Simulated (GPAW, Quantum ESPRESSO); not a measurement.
**Near-edge structure at the In K edge of CaIn (Pm-3m)**

Aim: the In K edge of CaIn (Pm-3m) by two routes, a Lanczos recursion (XSpectra) and a sum over empty bands (GPAW), to see which features are robust.

Method: core-hole supercells, plane-wave PAW LDA (first program; GPAW 26.7.0 follows as the second), in Quantum ESPRESSO 7.5.

Report form: the programs' logs are mostly left out.

### Step 1. Starting point

It takes space group Pm-3m (No. 221, cubic). The conventional cell has a = 3.843 Å, b = 3.843 Å, c = 3.843 Å, α = 90.00°, β = 90.00°, γ = 90.00°. In has 8 Ca at 3.33 Å nearest. Nearest to Ca lie 8 In at 3.33 Å. Farther neighbours are not listed.

Structure file:

```cif
data_structure
_symmetry_space_group_name_H-M 'Pm-3m'
_symmetry_Int_Tables_number 221
_cell_length_a 3.8434
_cell_length_b 3.8434
_cell_length_c 3.8434
_cell_angle_alpha 90.000
_cell_angle_beta 90.000
_cell_angle_gamma 90.000
_cell_volume 56.77
loop_
_atom_site_label
_atom_site_type_symbol
_atom_site_symmetry_multiplicity
_atom_site_Wyckoff_symbol
_atom_site_fract_x
_atom_site_fract_y
_atom_site_fract_z
_atom_site_occupancy
In1 In 1 b 0.50000 0.50000 0.50000 1
Ca1 Ca 1 a 0.00000 0.00000 0.00000 1
```

### Step 2. Ground state of the crystal (Quantum ESPRESSO)

A plain self-consistent run shows whether there is a gap, which decides the set-up of the core-hole run.

The PAW data sets are made with ld1.x, with reconstruction data.

Contents of scf.in:

```
&control
   calculation='scf', prefix='x', pseudo_dir='../pp', outdir='tmp', tprnfor=.true.
/
&system
   ibrav=0, nat=2, ntyp=2, nbnd=16
   ecutwfc=45, ecutrho=310
   occupations='smearing', smearing='mv', degauss=0.015
/
&electrons
   conv_thr=2.0e-08, electron_maxstep=120
   mixing_beta=0.5
/
ATOMIC_SPECIES
In3 1.0 In.lda-dn-kjpaw.UPF
Ca 1.0 Ca.lda-spn-kjpaw.UPF
CELL_PARAMETERS angstrom
  3.84336532 0.00000000 0.00000000
  0.00000000 3.84336532 0.00000000
  0.00000000 0.00000000 3.84336532
ATOMIC_POSITIONS crystal
In3  0.50000000 0.50000000 0.50000000
Ca   0.00000000 0.00000000 0.00000000
K_POINTS automatic
7 7 7 0 0 0
```

On the command line:

```
$ OMP_NUM_THREADS=1 mpirun --oversubscribe --bind-to none -np 4 pw.x -nk 4 -in scf.in > scf.out
```

Elapsed: 3.8 s, on 4 MPI ranks of Arm Neoverse V2, shared host; peak memory 0.09 GiB.

Absorbing atoms carry a label of their own (element plus a letter or digit), as the spectrum program needs them as separate species.

On this mesh the highest filled and lowest empty levels lie 0.46 eV apart, but the smearing tails reach them, so the set-up went on as for a metal, with the excited electron kept in a neutral cell.

### Step 3. Spectrum without a core hole, In atom 1 (Quantum ESPRESSO)

Without a hole the spectrum is the empty density of states of the right symmetry on the absorber, weighted by matrix elements. It needs only the small cell and serves as the baseline.

The absorber has 8 Ca at 3.33 Å and 6 In at 3.84 Å (cube and octahedron, as in bcc, site symmetry m-3m).

Contents of xspectra.in:

```
&input_xspectra
   calculation='xanes_dipole', edge='K'
   prefix='x', outdir='tmp', xiabs=1, xe0=8.1789
   xonly_plot=.false., x_save_file='xanes.sav'
   xniter=3000, xcheck_conv=20, xerror=0.005
   xcoordcrys=.false., xepsilon(1)=1, xepsilon(2)=0, xepsilon(3)=0
/
&plot
   xnepoint=501, xemin=-10, xemax=70, terminator=.true., cut_occ_states=.true.
   xgamma=0.4
/
&pseudos
   filecore='../In.wfc'
/
&cut_occ
   cut_desmooth=0.1, cut_stepl=0.05, cut_stepu=0.05, cut_ierror=1e-5
/
6 6 6 0 0 0
```

On the command line:

```
$ OMP_NUM_THREADS=1 mpirun --oversubscribe --bind-to none -np 4 xspectra.x -nk 4 -in xspectra.in > xspectra.out
```

Wall time 13 s (4 MPI ranks); peak memory 0.08 GiB.

The core hole lives too briefly for so narrow a line (tabulated full width 7.9 eV). The run keeps xgamma small, and the tables are broadened afterwards: Lorentzian half width 3.96 eV (not a setting of the program: the run's 0.4 eV curve was folded afterwards with a further Lorentzian).

The In K spectrum, In atom 1, no core hole (energy from the energy zero of the input (xe0, at the border of filled and empty states); intensity scaled to a mean of 1 over the first 20 eV; folded afterwards to Lorentzian half width 3.96 eV; the points at xe0, where the cut of filled states can leave a spike, are interpolated):

```csv
E (eV),intensity
-2.0,0.41
-1.0,0.49
0.0,0.59
1.0,0.68
2.0,0.75
3.0,0.82
4.0,0.88
5.0,0.94
6.0,1.00
7.0,1.05
8.0,1.07
9.0,1.09
10.0,1.09
11.0,1.08
12.0,1.08
13.0,1.07
14.0,1.07
15.0,1.08
16.0,1.09
17.0,1.10
18.0,1.11
19.0,1.11
20.0,1.11
21.0,1.10
22.0,1.10
23.0,1.11
24.0,1.12
25.0,1.13
26.0,1.15
27.0,1.17
28.0,1.18
29.0,1.18
30.0,1.17
31.0,1.14
32.0,1.12
```

Main maxima below 30 eV (height): 9.7 eV (1.09) and 28.7 eV (1.18). A K edge sees empty p states on the absorber.

### Step 4. Supercell without a hole, the energy reference (Quantum ESPRESSO)

The photon energy needs a difference of total energies, so the cell and mesh of the coming hole run are first run without a hole.

Contents of scf.in:

```
&control
   calculation='scf', prefix='x', pseudo_dir='../pp', outdir='tmp', tprnfor=.true.
/
&system
   ibrav=0, nat=4, ntyp=2, nbnd=28
   ecutwfc=45, ecutrho=310
   occupations='smearing', smearing='mv', degauss=0.015
/
&electrons
   conv_thr=4.0e-08, electron_maxstep=120
   mixing_beta=0.5
/
ATOMIC_SPECIES
In 1.0 In.lda-dn-kjpaw.UPF
Ca 1.0 Ca.lda-spn-kjpaw.UPF
CELL_PARAMETERS angstrom
  3.84336532 0.00000000 3.84336532
  0.00000000 3.84336532 3.84336532
  -3.84336532 -3.84336532 0.00000000
ATOMIC_POSITIONS crystal
In   0.25000000 0.25000000 0.75000000
In   0.75000000 0.75000000 0.25000000
Ca   0.00000000 0.00000000 0.00000000
Ca   0.50000000 0.50000000 0.50000000
K_POINTS automatic
6 6 6 0 0 0
```

On the command line:

```
$ OMP_NUM_THREADS=1 mpirun --oversubscribe --bind-to none -np 4 pw.x -nk 4 -in scf.in > scf.out
```

The job ended after 15 s (4 MPI ranks; peak memory 0.15 GiB).

Reference energy: -356761.306 eV with the cores included.

### Step 5. The atom with a core hole (Quantum ESPRESSO)

The final state has one core electron fewer, so a PAW data set is made for an atom with that hole.

Contents of In.lda-dn-kjpaw-1sch.ld1.in:

```
&input
   title='In', zed=49., rel=1, iswitch=3, dft='PZ',
   config='1s1 2s2 2p6 3s2 3p6 3d10 4s2 4p6 5s2 5p2 4d10'
/
&inputp
   file_pseudopw='In.lda-dn-kjpaw-1sch.UPF', author='',
   lpaw=.true.,
   pseudotype=3,
   lloc=-1,
   rcloc=1.9,
   which_augfun='PSQ',
   rmatch_augfun_nc=.true.,
   nlcc=.true.,
   new_core_ps=.true.,
   rcore=1.2,
   tm=.true.,
   zval=14,
   lgipaw_reconstruction=.true., use_paw_as_gipaw=.true.
/
6
5S  1  0  2.00  0.00  1.80  2.00  0.0
5S  1  0  0.00  3.00  1.80  2.00  0.0
5P  2  1  2.00  0.00  1.90  2.50  0.0
5P  2  1  0.00  6.00  1.90  2.50  0.0
4D  3  2  10.00  0.00  1.40  1.70  0.0
4D  3  2  0.00  5.00  1.40  1.70  0.0
```

On the command line:

```
$ ld1.x < In.lda-dn-kjpaw-1sch.ld1.in > In.lda-dn-kjpaw-1sch.ld1.out
```

The job ended after 0.8 s (1 MPI rank; peak memory 0.13 GiB).

Removing the core electron and adding it to the valence shell costs the free atom 28025.9 eV.

### Step 6. Supercell with XCH, In atom 1 (Quantum ESPRESSO)

The holes are 5.4 Å apart. The excited electron is kept in the cell, where it fills the lowest empty states and screens the hole.

Changes to scf.in since step 4:

```diff
@@ -4,3 +4,3 @@
 &system
-   ibrav=0, nat=4, ntyp=2, nbnd=28
+   ibrav=0, nat=4, ntyp=3, nbnd=29
    ecutwfc=45, ecutrho=310
@@ -13,2 +13,3 @@
 ATOMIC_SPECIES
+In0 1.0 In.lda-dn-kjpaw-1sch.UPF
 In 1.0 In.lda-dn-kjpaw.UPF
@@ -20,3 +21,3 @@
 ATOMIC_POSITIONS crystal
-In   0.25000000 0.25000000 0.75000000
+In0  0.25000000 0.25000000 0.75000000
 In   0.75000000 0.75000000 0.25000000
```

On the command line:

```
$ OMP_NUM_THREADS=1 mpirun --oversubscribe --bind-to none -np 4 pw.x -nk 4 -in scf.in > scf.out
```

Run time: 13 s. Hardware: 4 MPI ranks; peak memory 0.15 GiB; 53 s of CPU time.

Energy with the hole: -328736.972 eV, cores included.

### Step 7. Spectrum with XCH, In atom 1 (Quantum ESPRESSO)

The Lanczos recursion gives the spectrum without computing empty bands; each polarisation needs a run of its own on the full k mesh. xe0 is set between filled and empty states, and states below it are cut, here at the Fermi level, which holds the excited electron. The file of filecore holds the core orbital, taken from the hole-free data set.

Changes to xspectra.in since step 3:

```diff
@@ -2,3 +2,3 @@
    calculation='xanes_dipole', edge='K'
-   prefix='x', outdir='tmp', xiabs=1, xe0=8.1789
+   prefix='x', outdir='tmp', xiabs=1, xe0=8.6972
    xonly_plot=.false., x_save_file='xanes.sav'
@@ -17,2 +17,2 @@
 /
-6 6 6 0 0 0
+5 5 5 0 0 0
```

On the command line:

```
$ OMP_NUM_THREADS=1 mpirun --oversubscribe --bind-to none -np 4 xspectra.x -nk 4 -in xspectra.in > xspectra.out
```

It took 43 s on 4 MPI ranks; peak memory 0.12 GiB; 2.8 min of CPU time.

The In K spectrum, In atom 1, excited-electron core hole (neutral cell) (energy from the energy zero of the input (xe0, at the border of filled and empty states); intensity scaled to a mean of 1 over the first 20 eV; folded afterwards to Lorentzian half width 3.96 eV; the points at xe0, where the cut of filled states can leave a spike, are interpolated):

```csv
E (eV),intensity
-2.0,0.45
-1.5,0.50
-1.0,0.55
-0.5,0.61
0.0,0.66
0.5,0.72
1.0,0.77
1.5,0.81
2.0,0.85
2.5,0.89
3.0,0.93
3.5,0.96
4.0,0.99
4.5,1.03
5.0,1.06
5.5,1.08
6.0,1.10
6.5,1.11
7.0,1.11
7.5,1.11
8.0,1.11
8.5,1.10
9.0,1.09
9.5,1.08
10.0,1.07
10.5,1.06
11.0,1.05
11.5,1.04
12.0,1.03
12.5,1.02
13.0,1.02
13.5,1.01
14.0,1.01
14.5,1.01
15.0,1.01
15.5,1.01
16.0,1.01
16.5,1.01
17.0,1.00
17.5,1.00
18.0,0.99
18.5,0.99
19.0,0.98
19.5,0.98
20.0,0.97
20.5,0.97
21.0,0.96
21.5,0.96
22.0,0.96
22.5,0.96
23.0,0.97
23.5,0.97
24.0,0.97
24.5,0.98
25.0,0.98
25.5,0.98
26.0,0.98
26.5,0.98
27.0,0.98
27.5,0.98
28.0,0.97
28.5,0.97
29.0,0.96
29.5,0.95
30.0,0.93
30.5,0.92
31.0,0.91
31.5,0.91
32.0,0.90
```

Main maxima below 30 eV (height): 7.1 eV (1.11) and 26.3 eV (0.98). 

### Step 8. The field without a hole (GPAW)

The second program starts from its own ground state, on the same cell and functional.

Contents of scf.py:

```python
import numpy as np
from ase import Atoms
from ase.parallel import parprint, paropen
from gpaw import GPAW, PW, FermiDirac, Mixer, MixerDif, setup_paths
from gpaw.test import gen
setup_paths.insert(0, '.')
gen('In', name='nch1s', xcname='LDA', corehole=(1, 0, 0), write_xml=True)
from gpaw.mpi import world
world.barrier()

atoms = Atoms('InCa',
    cell=[[3.84336532, 0, 0],
     [0, 3.84336532, 0],
     [0, 0, 3.84336532]],
    scaled_positions=[[0.5, 0.5, 0.5],
     [0, 0, 0]],
    pbc=True)
atoms.calc = calc = GPAW(legacy_gpaw=True, mode=PW(500, force_complex_dtype=True), xc='LDA', setups={0: 'nch1s'},
    kpts={'size': (7, 7, 7), 'gamma': True}, occupations=FermiDirac(0.05),
    charge=0, mixer=Mixer(0.1, 5, 50), maxiter=150,
    convergence={'density': 0.0001, 'eigenstates': 1e-6}, txt='scf.txt')
energy = atoms.get_potential_energy() + calc.get_reference_energy()
ef = calc.get_fermi_level()
out = dict(energy=energy, fermi=ef, forces=atoms.get_forces().tolist())
parprint(f'all-electron energy {energy:.4f} eV, Fermi level {ef:.4f} eV')
ev = np.array([[calc.get_eigenvalues(k, s) for k in range(len(calc.get_ibz_k_points()))] for s in range(calc.get_number_of_spins())])
out['homo'], out['lumo'], out['counts'] = ev[ev < ef].max(), ev[ev > ef].min(), sorted(set((ev < ef).sum((0, 2)).tolist()))
out['filled'] = (ev[:, 0] < ef).sum(1).tolist()
import json
with paropen('out.json', 'w') as f:
    json.dump(out, f)
```

On the command line:

```
$ OMP_NUM_THREADS=1 mpirun -n 4 gpaw python scf.py
```

The mesh shows no gap, so the system is treated as a metal and the core electron is put at the Fermi level (neutral cell).

### Step 9. Spectrum without a core hole, In atom 1 (GPAW)

This cheap baseline ignores the attraction of the hole: it shows the absorber's empty states as they are in the ground state. The data set with a hole of occupation 0 only carries the core orbital.

Contents of xas.py:

```python
import numpy as np
from ase import Atoms
from ase.parallel import parprint, paropen
from gpaw import GPAW, PW, FermiDirac, Mixer, MixerDif, setup_paths
from gpaw.test import gen
setup_paths.insert(0, '.')
gen('In', name='nch1s', xcname='LDA', corehole=(1, 0, 0), write_xml=True)
from gpaw.mpi import world
world.barrier()

atoms = Atoms('InCa',
    cell=[[3.84336532, 0, 0],
     [0, 3.84336532, 0],
     [0, 0, 3.84336532]],
    scaled_positions=[[0.5, 0.5, 0.5],
     [0, 0, 0]],
    pbc=True)
atoms.calc = calc = GPAW(legacy_gpaw=True, mode=PW(500, force_complex_dtype=True), xc='LDA', setups={0: 'nch1s'},
    kpts={'size': (9, 9, 9), 'gamma': True}, occupations=FermiDirac(0.1),
    charge=0, mixer=Mixer(0.1, 5, 50), maxiter=150,
    convergence={'density': 0.0001, 'eigenstates': 1e-6}, txt='scf.txt')
energy = atoms.get_potential_energy() + calc.get_reference_energy()
ef = calc.get_fermi_level()
out = dict(energy=energy, fermi=ef, forces=atoms.get_forces().tolist())
parprint(f'all-electron energy {energy:.4f} eV, Fermi level {ef:.4f} eV')
ev = np.array([[calc.get_eigenvalues(k, s) for k in range(len(calc.get_ibz_k_points()))] for s in range(calc.get_number_of_spins())])
out['homo'], out['lumo'], out['counts'] = ev[ev < ef].max(), ev[ev > ef].min(), sorted(set((ev < ef).sum((0, 2)).tolist()))
out['filled'] = (ev[:, 0] < ef).sum(1).tolist()

from ase.units import Ha
from gpaw.xas import dipole_matrix_elements
nb = int(calc.get_number_of_electrons() / 2) + 37
top = nb
nscf = calc.fixed_density(kpts={'size': (8, 8, 8), 'gamma': True},
    convergence={'eigenstates': 1.0}, txt='nscf.txt')
nscf.diagonalize_full_hamiltonian(nbands=nb)
cell = atoms.cell.array
ops = [cell.T @ U.T @ np.linalg.inv(cell.T) for U in nscf.wfs.kd.symmetry.op_scc]
E = np.arange(-25, 34, 0.1)
fwhm = np.interp(E, [4, 25], [7.91, 7.91])
Y, X, zero, highest = 0, 0, 1e9, 1e9
for spin in range(nscf.get_number_of_spins()):
    wfs = nscf.wfs
    A = dipole_matrix_elements(wfs.setups[0])
    eps = np.zeros((wfs.kd.nibzkpts, nb))
    d = np.zeros((3, A.shape[1], wfs.kd.nibzkpts, nb), complex)
    for kpt in wfs.kpt_u:
        if kpt.s == spin and 0 in kpt.P_ani:
            eps[kpt.k] = kpt.eps_n * Ha
            d[:, :, kpt.k] = (kpt.weight * wfs.nspins / 2) ** 0.5 * np.inner(A, kpt.P_ani[0])
    world.sum(eps)
    world.sum(d)
    T = np.einsum('amkn,bmkn->abkn', d, d.conj()).real
    T = sum(np.einsum('ai,ijkn,bj->abkn', R, T, R) for R in ops) / len(ops)
    empty = eps > ef
    zero, highest = min(zero, eps[empty].min()), min(highest, eps[:, top - 1].min())
    lines = [(eps, T, empty)] if spin == 0 else lines + [(eps, T, empty)]
for eps, T, empty in lines:
    f = np.einsum('aakn->akn', T).reshape(3, -1)
    x = eps.ravel() - zero
    w = np.interp(x, E, fwhm) / 2.35482
    g = np.exp(-0.5 * ((E[:, None] - x) / w) ** 2) / (w * (2 * np.pi) ** 0.5)
    Y = Y + (f * empty.ravel()) @ g.T
    X = X + (f * ~empty.ravel()) @ g.T
out.update(E=E.round(2).tolist(), xas=Y.tolist(), xes=X.tolist(), zero=zero, valid=highest - zero, nk=len(eps), nb=nb)
for i in range(0, len(E), 10):
    parprint(f'{E[i]:7.2f}', *(f'{v:10.3e}' for v in Y[:, i]))
import json
with paropen('out.json', 'w') as f:
    json.dump(out, f)
```

On the command line:

```
$ OMP_NUM_THREADS=1 mpirun -n 4 gpaw python xas.py
```

The In K spectrum, In atom 1, no core hole (energy from the lowest empty level; intensity scaled to a mean of 1 over the first 20 eV):

```csv
E (eV),intensity
-2.0,0.28
-1.0,0.39
0.0,0.50
1.0,0.63
2.0,0.74
3.0,0.85
4.0,0.95
5.0,1.03
6.0,1.10
7.0,1.14
8.0,1.15
9.0,1.15
10.0,1.13
11.0,1.10
12.0,1.07
13.0,1.05
14.0,1.03
15.0,1.02
16.0,1.02
17.0,1.01
18.0,1.01
19.0,1.00
20.0,0.98
21.0,0.97
22.0,0.96
23.0,0.97
24.0,0.98
25.0,1.00
26.0,1.02
27.0,1.03
28.0,1.03
29.0,1.00
30.0,0.95
```

Main maxima below 26 eV (height): 8.2 eV (1.16). 

The same matrix elements for filled bands give the In K emission of In atom 1 (ground-state approximation; energy from the lowest empty level, largest value 1):

```csv
E (eV),emission
-24.00,0.00
-23.25,0.00
-22.50,0.00
-21.75,0.00
-21.00,0.00
-20.25,0.00
-19.50,0.00
-18.75,0.00
-18.00,0.00
-17.25,0.00
-16.50,0.00
-15.75,0.00
-15.00,0.00
-14.25,0.00
-13.50,0.00
-12.75,0.01
-12.00,0.01
-11.25,0.02
-10.50,0.04
-9.75,0.06
-9.00,0.10
-8.25,0.15
-7.50,0.22
-6.75,0.31
-6.00,0.41
-5.25,0.53
-4.50,0.66
-3.75,0.78
-3.00,0.89
-2.25,0.96
-1.50,1.00
-0.75,0.99
0.00,0.93
0.75,0.84
1.50,0.72
2.25,0.59
3.00,0.46
```

Emission maxima: -1.4 eV (1.00).

### Step 10. Supercell without a hole, the energy reference (GPAW)

Total energies of two programs can't be mixed, so the cell and mesh of GPAW's hole run get a reference energy of their own.

Changes to scf.py since step 8:

```diff
@@ -10,11 +10,13 @@
 
-atoms = Atoms('InCa',
-    cell=[[3.84336532, 0, 0],
-     [0, 3.84336532, 0],
-     [0, 0, 3.84336532]],
-    scaled_positions=[[0.5, 0.5, 0.5],
-     [0, 0, 0]],
+atoms = Atoms('In2Ca2',
+    cell=[[3.84336532, 0, 3.84336532],
+     [0, 3.84336532, 3.84336532],
+     [-3.84336532, -3.84336532, 0]],
+    scaled_positions=[[0.25, 0.25, 0.75],
+     [0.75, 0.75, 0.25],
+     [0, 0, 0],
+     [0.5, 0.5, 0.5]],
     pbc=True)
 atoms.calc = calc = GPAW(legacy_gpaw=True, mode=PW(500, force_complex_dtype=True), xc='LDA', setups={0: 'nch1s'},
-    kpts={'size': (7, 7, 7), 'gamma': True}, occupations=FermiDirac(0.05),
+    kpts={'size': (6, 6, 6), 'gamma': True}, occupations=FermiDirac(0.1),
     charge=0, mixer=Mixer(0.1, 5, 50), maxiter=150,
```

On the command line:

```
$ OMP_NUM_THREADS=1 mpirun -n 4 gpaw python scf.py
```

Reference energy: -356615.092 eV with the cores included.

(Continued in part 2 of 2.)

[Logs are printed without paths, hosts, clocks, repeated set-up lines and the standing remarks that a program may print on its own settings, such as how far it seeks lower states.]

[Hosts, paths, dates, database ids (printed as entryN), source tags and the programs' standing remarks are cut or masked in the printed files.]

[Lists of maxima count a maximum above −3 eV only where it reaches 4 % of the highest in the window and stands out from its surroundings by 2 % of it (1.5 % where it reaches 55 %); shoulders and weaker maxima are passed over, and of the rest the first, up to two pre-edge ones and the few strongest are named.]
